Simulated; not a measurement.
Entries from a set of simulations; values are calculated unless marked as measured.

```cif
data_srn2
_symmetry_space_group_name_H-M 'I4/mmm'
_symmetry_Int_Tables_number 139
_cell_length_a 3.7695
_cell_length_b 3.7695
_cell_length_c 6.2144
_cell_angle_alpha 90.000
_cell_angle_beta 90.000
_cell_angle_gamma 90.000
_cell_volume 88.30
loop_
_atom_site_label
_atom_site_type_symbol
_atom_site_symmetry_multiplicity
_atom_site_Wyckoff_symbol
_atom_site_fract_x
_atom_site_fract_y
_atom_site_fract_z
_atom_site_occupancy
Sr1 Sr 2 a 0.00000 0.00000 0.00000 1
N1 N 4 e 0.50000 0.50000 0.10011 1
_calc_subject 'SrN2 (I4/mmm) as a reference phase'
_calc_method 'plane-wave PAW DFT, PBEsol; relaxation of a reference phase for chemical potentials; PAW set soft_1'
_calc_program 'unnamed code'
_calc_settings 'cutoff 420 eV, 14×14×14 k-mesh, smearing width 0.05 eV, PAW set soft 1'
_calc_cost '1 run, 14 s in all on 4 threads of Arm Neoverse V2, shared host (the runs of this entry)'
_calc_formation_energy_from_sr_fcc_and_n_n2_molecule '-0.620 eV/atom'
_calc_volume_per_atom_start_and_end '15.23 and 14.72 Å³'
_calc_cell_vectors_at_the_end_lengths '4.094, 4.094, 4.094 Å'
```

[Logs are printed without paths, hosts, clocks, repeated set-up lines and the standing remarks that a program may print on its own settings, such as how far it seeks lower states.]

[Hosts, paths, dates, database ids (printed as entryN), source tags and the programs' standing remarks are cut or masked in the printed files.]
